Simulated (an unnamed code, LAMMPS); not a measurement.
**Convergence of a linear-scaling basis for free surface of aqueous N(CH3)4+ and Cl-, 4.5 mol of salt per kg of water at 280 K (219 atoms)**

Wanted: errors and times of a linear-scaling basis for free surface of aqueous N(CH3)4+ and Cl-, 4.5 mol of salt per kg of water at 280 K (219 atoms). A setting counts as converged where the r.m.s. difference of forces stays under 1 % of the r.m.s. force.

Method: Kohn-Sham DFT, PBE+D4, PAW (set soft_2), plane waves, in the unnamed code.

Most raw output is cut from this account.

**1. The structure**

The cell holds 219 atoms: 16 C, 4 N, 146 H, 49 O and 4 Cl. Its edges and angles: a = 12.255 Å, b = 12.255 Å, c = 26.521 Å, α = 90.0°, β = 90.0°, γ = 90.0°. 49 H2O, 4 N(CH3)4+, 4 Cl- placed at random, at 1.01 g/cm³, as a film with 12 Å of vacuum; overlaps pushed apart, then 10 ps at 320 K with Joung-Cheatham ions (J. Phys. Chem. B 112, 9020 (2008)); MMFF94 bonds, angles, torsions, charges and radii (Halgren, J. Comput. Chem. 17, 490 (1996)) in harmonic and 12-6 forms; SPC/E water (Berendsen, Grigera and Straatsma, J. Phys. Chem. 91, 6269 (1987)); charges of ions scaled by 0.85. Snapshot after 20 ps at 280 K and fixed volume. Vacuum lies along c.

Before any run, some limits are plain. The network of contacts between molecules at the start is that of the classical potential that made the cell, and needn't be the one that DFT or experiment would give. The concentration wasn't checked against solubility and may exceed it. Beside vacuum, support functions can miss their usual error bounds without a warning. Sampling is at Γ alone, for a cell whose shortest periodic width is 12 Å.

**2. Making the structure**

A classical potential makes the cell, at a small fraction of what the same run would cost in DFT.

This step: classical MD, Joung-Cheatham ions (J. Phys. Chem. B 112, 9020 (2008)); MMFF94 bonds, angles, torsions, charges and radii (Halgren, J. Comput. Chem. 17, 490 (1996)) in harmonic and 12-6 forms; SPC/E water (Berendsen, Grigera and Straatsma, J. Phys. Chem. 91, 6269 (1987)); charges of ions scaled by 0.85 (LAMMPS 22 Jul 2025 - Update 4).

File in.lmp:

```
# free surface of aqueous N(CH3)4+ and Cl-, 4.5 mol of salt per kg of water
units real
atom_style full
boundary p p p
bond_style harmonic
angle_style harmonic
dihedral_style opls
improper_style harmonic
special_bonds lj 0 0 0.5 coul 0 0 0.75
read_data data.lmp
neigh_modify delay 0 every 1 check yes one 4000
comm_modify cutoff 12.0
timestep 0.5
thermo_style custom step time temp pe press density
thermo_modify norm yes
# push overlapping molecules apart
pair_style soft 2.6
pair_coeff * * 0.0
variable a equal ramp(1,60)
fix ad all adapt 1 pair soft a * * v_a
velocity all create 320 383752 mom yes dist gaussian
fix lim all nve/limit 0.03
fix lan all langevin 320 320 50 383753 zero yes
thermo 1000
run 3000 post no
unfix ad
pair_style lj/cut/coul/long 9.0
pair_modify mix arithmetic
pair_coeff 1 1 0.0678 3.3680   # C
pair_coeff 2 2 0.0721 3.3270   # N
pair_coeff 3 3 0.0216 2.5400   # H
pair_coeff 4 4 0.1553 3.1660   # O
pair_coeff 5 5 0.0000 1.0000   # H
pair_coeff 6 6 0.0128 4.8305   # Cl
# [... 19 lines left out ...]
compute msd all msd com yes
thermo 5000
fix md all nvt temp 280 280 100
run 20000 post no
print "== T280: mean square displacement over the hold $(c_msd[4]:%.2f) A^2"
unfix md
uncompute msd
write_dump all custom T280.dump id type xs ys zs modify sort id
```

On the command line:

```bash
$ lmp -in in.lmp -log none -nocite
```

The input also reads data.lmp (atoms, bonds and types; not printed here).

**3. Plane-wave single point**

The first run uses the default basis; a harder plane-wave run follows as the reference for the support functions.

File input.yaml:

```yaml
crystal:
  lattice:
    - [12.25474, 0.0, 0.0]
    - [0.0, 12.25474, 0.0]
    - [0.0, 0.0, 26.52065]
  atoms:
    - { symbol: C, position: [0.55803, 0.29908, 0.26622] }
    - { symbol: "N", position: [0.55669, 0.19706, 0.29908] }
    - { symbol: C, position: [0.66372, 0.18161, 0.32808] }
    - { symbol: C, position: [0.53237, 0.10224, 0.26632] }
    - { symbol: C, position: [0.46728, 0.20676, 0.33814] }
    - { symbol: H, position: [0.63894, 0.30661, 0.24932] }
    - { symbol: H, position: [0.55943, 0.37313, 0.2892] }
    - { symbol: H, position: [0.49942, 0.29352, 0.2351] }
    - { symbol: H, position: [0.65688, 0.10998, 0.35471] }
    - { symbol: H, position: [0.73508, 0.1671, 0.30439] }
    - { symbol: H, position: [0.67464, 0.26014, 0.34757] }
    - { symbol: H, position: [0.60034, 0.07752, 0.24358] }
    - { symbol: H, position: [0.46163, 0.11846, 0.24284] }
    - { symbol: H, position: [0.51544, 0.03506, 0.29185] }
    - { symbol: H, position: [0.38713, 0.23072, 0.3201] }
    - { symbol: H, position: [0.45557, 0.12881, 0.35724] }
    - { symbol: H, position: [0.49593, 0.26553, 0.36461] }
    - { symbol: C, position: [0.62426, 0.57775, 0.56434] }
    - { symbol: "N", position: [0.61175, 0.69351, 0.55523] }
    - { symbol: C, position: [0.50196, 0.71846, 0.5292] }
    - { symbol: C, position: [0.70635, 0.72428, 0.51959] }
    - { symbol: C, position: [0.6224, 0.75616, 0.6026] }
    - { symbol: H, position: [0.62432, 0.53784, 0.52753] }
    - { symbol: H, position: [0.55305, 0.55046, 0.58636] }
    - { symbol: H, position: [0.70209, 0.55914, 0.58285] }
    - { symbol: H, position: [0.48174, 0.80409, 0.53609] }
    - { symbol: H, position: [0.51303, 0.70058, 0.48965] }
    - { symbol: H, position: [0.44082, 0.66961, 0.54629] }
    - { symbol: H, position: [0.68019, 0.70581, 0.48126] }
    - { symbol: H, position: [0.77556, 0.67133, 0.53333] }
    - { symbol: H, position: [0.72719, 0.8093, 0.52576] }
    - { symbol: H, position: [0.55432, 0.72394, 0.62471] }
    [... 181 atom lines left out ...]
    - { symbol: H, position: [0.39378, 0.50818, 0.38629] }
    - { symbol: H, position: [0.30212, 0.46722, 0.42678] }
    - { symbol: Cl, position: [0.17636, 0.77095, 0.4971] }
    - { symbol: Cl, position: [0.58928, 0.57075, 0.39422] }
    - { symbol: Cl, position: [0.33593, 0.36243, 0.49568] }
    - { symbol: Cl, position: [0.17067, 0.07662, 0.36971] }
kpoints:
  mp_grid: { grid: [1, 1, 1] }
hamiltonian:
  xc: pbe
  dispersion: d4
scf:
  occupations: { method: fixed }
output:
  forces: true
  populations: intrinsic
  dos:
    method: { smearing: { sigma: 0.1 } }
    de: 0.1
    projected: { site_lists: { C: [C], Cl: [Cl], H: [H], "N": ["N"], O: [O] } }
  eigenvalues: true
  write_density: true
  write_potential: true
  volumetric_format: npy
```

On the command line:

```bash
$ dft run input.yaml --threads 8 --pin off --max-ram 15872MiB --backend cpu --events-out ev --progress --plain --runs-dir out
```

Run time: 25 s. Hardware: 8 threads of Intel Xeon Platinum 8488C (Sapphire Rapids), shared host; peak memory 5.5 GiB; 3 min of CPU time.

The program notes that the exchange-correlation potential is rough where the density is thin.

The run gave:

```yaml
free_energy: -40029.8858 eV
free_energy_per_atom: -182.7849 eV/atom
scf_cycles: 8
r_m_s_force_component: 0.5896 eV/Å
longest_force: 2.856 eV/Å
fermi_energy: -3.404 eV
spacing_of_highest_filled_and_lowest_empty_level: 4.017 eV
```

The r.m.s. force component of 0.59 eV/Å sets the scale for the differences below.

**4. Plane waves at 750 eV (750 eV)**

A harder cutoff gives the support functions a reference with less basis error.

input.yaml, the sections that differ from step 3:

```yaml
output:
  forces: true
  eigenvalues: true
basis:
  ecutwfc: "750 eV"
# crystal, kpoints, hamiltonian, scf: as in step 3
```

The job ended after 28 s (8 threads; peak memory 12 GiB).

Forces differ from the reference by 9.1 meV/Å r.m.s., 1.5 % of their size, over a tolerance of 1 %; the energy by -4.4 meV/atom. This is the tighter run, so the reference isn't converged in this setting (nor is this run shown to be).

**5. Support functions medium**

With localised support functions most steps grow linearly with size, though the diagonalisation grows faster unless the density matrix is cut; this run measures error and cost at this size. Besides, the program derives a nominal cutoff of 464 eV for this run, against the reference's 750.

This step: Kohn-Sham DFT, PBE+D4, PAW (set soft_2), localised support functions (medium) (unnamed code).

input.yaml, the sections that differ from step 4:

```yaml
scf:
  occupations: { method: fixed }
  eigensolver: { kind: { support_functions: { accuracy: medium } } }
  mixing: { beta: 0.2 }
  max_iter: 150
# crystal, kpoints, hamiltonian, output: as in step 4
# basis: removed
```

The job ended after 1.7 min (8 threads; peak memory 7.3 GiB).

The program notes that the band table was not solved further than the SCF left it and it switched symmetry off.

Keys that differ from the reference: basis.ecutwfc removed, support_functions.accuracy = "medium", scf.max_iter = 150 and scf.mixing.beta = 0.2.

Forces differ from the reference by 1.6 meV/Å r.m.s., 0.28 % of their size, well within a tolerance of 1 %; the energy by -0.60 meV/atom. It took 3.7 times the reference's time (shared host, so rough).

**6. Support functions low**

The cell is solved in localised support functions. Besides, the program derives a nominal cutoff of 420 eV for this run, against the reference's 750.

This step: Kohn-Sham DFT, PBE+D4, PAW (set soft_2), localised support functions (low) (unnamed code).

input.yaml, the sections that differ from step 5:

```yaml
scf:
  occupations: { method: fixed }
  eigensolver: { kind: { support_functions: { accuracy: low } } }
  mixing: { beta: 0.2 }
  max_iter: 150
# crystal, kpoints, hamiltonian, output: as in step 5
```

Elapsed: 92 s, on 8 threads; peak memory 6.8 GiB; 12 min of CPU time.

Keys that differ from the reference: basis.ecutwfc removed, support_functions.accuracy = "low", scf.max_iter = 150 and scf.mixing.beta = 0.2.

Forces differ from the reference by 1.6 meV/Å r.m.s., 0.27 % of their size, well within a tolerance of 1 %; the energy by -0.59 meV/atom. It took 3.3 times the reference's time (shared host, so rough).

**7. Support functions high**

The cell is solved in localised support functions.

This step: Kohn-Sham DFT, PBE+D4, PAW (set soft_2), localised support functions (high) (unnamed code).

input.yaml, the sections that differ from step 6:

```yaml
scf:
  occupations: { method: fixed }
  eigensolver: { kind: { support_functions: { accuracy: high } } }
  mixing: { beta: 0.2 }
  max_iter: 150
# crystal, kpoints, hamiltonian, output: as in step 6
```

Run time: 5 s. Hardware: 8 threads; peak memory 1.5 GiB.

The input was rejected at the start.

The program's message: “Error: memory limit exceeded: the `scf loop` phase needs 19.23 GiB against the run's memory maximum of 15.50 GiB; largest carriers: support functions 14.10 GiB, density mixer 1.84 GiB, ion tables 1.19 …”

The refusal is over memory: the job needs 19.23 GiB where 15.50 GiB were allowed.

**8. Support functions high**

After the refusal for memory the run is tried again with basis.xc_grid typed, in the hope of saving memory. Against the reference, the basis becomes support functions and the exchange-correlation grid changes.

input.yaml, as its differences from that of step 7:

```diff
@@ -20 +20,3 @@
   eigenvalues: true
+basis:
+  xc_grid: 1
```

Elapsed: 5.1 s, on 8 threads; peak memory 1.4 GiB.

The input was rejected at the start.

The program's message: “Error: memory limit exceeded: the `scf loop` phase needs 19.11 GiB against the run's memory maximum of 15.50 GiB; largest carriers: support functions 14.10 GiB, density mixer 1.84 GiB, iteration grids …”

The refusal is over memory: the job needs 19.11 GiB where 15.50 GiB were allowed.

**9. Support functions medium, spacing 0.33 Å**

The grid spacing sets how fine a wave the support functions can hold. Besides, the program derives a nominal cutoff of 464 eV for this run, against the reference's 750.

This step: Kohn-Sham DFT, PBE+D4, PAW (set soft_2), localised support functions (medium) (unnamed code).

input.yaml, the sections that differ from step 8:

```yaml
scf:
  occupations: { method: fixed }
  eigensolver: { kind: { support_functions: { accuracy: medium, spacing: 0.33 } } }
  mixing: { beta: 0.2 }
  max_iter: 150
# crystal, kpoints, hamiltonian, output: as in step 8
# basis: removed
```

It took 46 s on 8 threads; peak memory 4.3 GiB; 5.8 min of CPU time.

The program notes that the forces don't sum to zero within tolerance and the grid leaves an egg-box force.

Forces differ from the reference by 28 meV/Å r.m.s., 4.8 % of their size, over a tolerance of 1 %; the energy by -1.00 meV/atom. It took 1.7 times the reference's time (shared host, so rough). The setting is coarser than the default on purpose.

**10. Support functions medium, spacing 0.275 Å**

input.yaml, the sections that differ from step 9:

```yaml
scf:
  occupations: { method: fixed }
  eigensolver: { kind: { support_functions: { accuracy: medium, spacing: 0.275 } } }
  mixing: { beta: 0.2 }
  max_iter: 150
# crystal, kpoints, hamiltonian, output: as in step 9
```

It took 46 s on 8 threads; peak memory 4.4 GiB; 5.7 min of CPU time.

Forces differ from the reference by 9.1 meV/Å r.m.s., 1.5 % of their size, over a tolerance of 1 %; the energy by -2.2 meV/atom. It took 1.7 times the reference's time (shared host, so rough). The setting is coarser than the default on purpose.

**11. Support functions medium, spacing 0.238 Å**

input.yaml, the sections that differ from step 10:

```yaml
scf:
  occupations: { method: fixed }
  eigensolver: { kind: { support_functions: { accuracy: medium, spacing: 0.238 } } }
  mixing: { beta: 0.2 }
  max_iter: 150
# crystal, kpoints, hamiltonian, output: as in step 10
```

Run time: 58 s. Hardware: 8 threads; peak memory 5.2 GiB.

Forces differ from the reference by 1.8 meV/Å r.m.s., 0.30 % of their size, within a tolerance of 1 %; the energy by -1.5 meV/atom. It took 2.1 times the reference's time (shared host, so rough). The setting is coarser than the default on purpose.

**12. Support functions medium, spacing 0.211 Å**

input.yaml, the sections that differ from step 11:

```yaml
scf:
  occupations: { method: fixed }
  eigensolver: { kind: { support_functions: { accuracy: medium, spacing: 0.211 } } }
  mixing: { beta: 0.2 }
  max_iter: 150
# crystal, kpoints, hamiltonian, output: as in step 11
```

Wall time 80 s (8 threads); peak memory 6.2 GiB.

Keys that differ from the reference: basis.ecutwfc removed, support_functions.accuracy = "medium", support_functions.spacing = 0.211, scf.max_iter = 150 and scf.mixing.beta = 0.2.

Forces differ from the reference by 1.4 meV/Å r.m.s., 0.23 % of their size, well within a tolerance of 1 %; the energy by -0.72 meV/atom. It took 2.9 times the reference's time (shared host, so rough).

**13. Support functions medium, spacing 0.165 Å**

input.yaml, the sections that differ from step 12:

```yaml
scf:
  occupations: { method: fixed }
  eigensolver: { kind: { support_functions: { accuracy: medium, spacing: 0.165 } } }
  mixing: { beta: 0.2 }
  max_iter: 150
# crystal, kpoints, hamiltonian, output: as in step 12
```

It took 2.7 min on 8 threads; peak memory 10 GiB; 20 min of CPU time.

Keys that differ from the reference: basis.ecutwfc removed, support_functions.accuracy = "medium", support_functions.spacing = 0.165, scf.max_iter = 150 and scf.mixing.beta = 0.2.

Forces differ from the reference by 1.8 meV/Å r.m.s., 0.30 % of their size, within a tolerance of 1 %; the energy by -0.66 meV/atom. It took 5.8 times the reference's time (shared host, so rough).

**14. Support functions medium, spacing 0.147 Å**

input.yaml, the sections that differ from step 13:

```yaml
scf:
  occupations: { method: fixed }
  eigensolver: { kind: { support_functions: { accuracy: medium, spacing: 0.147 } } }
  mixing: { beta: 0.2 }
  max_iter: 150
# crystal, kpoints, hamiltonian, output: as in step 13
```

Wall time 2.8 min (8 threads); peak memory 11 GiB.

Keys that differ from the reference: basis.ecutwfc removed, support_functions.accuracy = "medium", support_functions.spacing = 0.147, scf.max_iter = 150 and scf.mixing.beta = 0.2.

Forces differ from the reference by 1.7 meV/Å r.m.s., 0.29 % of their size, well within a tolerance of 1 %; the energy by -0.65 meV/atom. It took 6.0 times the reference's time (shared host, so rough).

Runs without a result: support functions high (refused); support functions high (refused).

**15. All settings compared**

Each row is set against the plane-wave reference (Kohn-Sham DFT, PBE+D4, PAW (set soft_2), plane waves; r.m.s. force component 0.590 eV/Å). Energies are set beside the reference only for runs with its functional, potentials and electron count. Times are for 8 threads of Intel Xeon Platinum 8488C (Sapphire Rapids), shared host. The reference's time includes the DOS and grids, which some other runs skip.

```tsv
run	Δ force, r.m.s. (meV/Å)	share of r.m.s. force (%)	Δ energy (meV/atom)	Δ gap (eV)	cycles	time	host memory (GiB)
reference	-	-	-	-	8	25 s	5.5
plane waves at 750 eV (750 eV)	9.06	1.54	-4.36	7.0e-4	8	28 s	12
```

**16. All settings compared**

Each row is set against the run with plane waves at 750 eV (Kohn-Sham DFT, PBE+D4, PAW (set soft_2), plane waves; r.m.s. force component 0.594 eV/Å). Energies are set beside the reference only for runs with its functional, potentials and electron count. Times are for 8 threads of Intel Xeon Platinum 8488C (Sapphire Rapids), shared host.

```tsv
run	Δ force, r.m.s. (meV/Å)	share of r.m.s. force (%)	Δ energy (meV/atom)	Δ gap (eV)	cycles	time	host memory (GiB)
reference	-	-	-	-	8	28 s	12
support functions medium	1.63	0.275	-0.602	-1.0e-4	16	1.7 min	7.3
support functions low	1.62	0.273	-0.594	-7.0e-4	14	92 s	6.8
support functions medium, spacing 0.33 Å	28.5	4.79	-1.000	-0.0033	16	46 s	4.3
support functions medium, spacing 0.275 Å	9.08	1.53	-2.20	-3.0e-4	16	46 s	4.4
support functions medium, spacing 0.238 Å	1.78	0.301	-1.54	2.0e-4	16	58 s	5.2
support functions medium, spacing 0.211 Å	1.38	0.233	-0.720	2.0e-4	16	80 s	6.2
support functions medium, spacing 0.165 Å	1.80	0.303	-0.656	-2.0e-4	16	2.7 min	10
support functions medium, spacing 0.147 Å	1.70	0.287	-0.653	-2.0e-4	15	2.8 min	11
```

(Part 1 of 2 ends here.)

[Logs are printed without paths, hosts, clocks, repeated set-up lines and the standing remarks that a program may print on its own settings, such as how far it seeks lower states.]

[Hosts, paths, dates, database ids (printed as entryN), source tags and the programs' standing remarks are cut or masked in the printed files.]

[The MMFF94 radii named for the starting cell were scaled by 0.96; in molecules described by MMFF94, hydrogen bound to N, O or S took a small fixed 12-6 site in their place.]
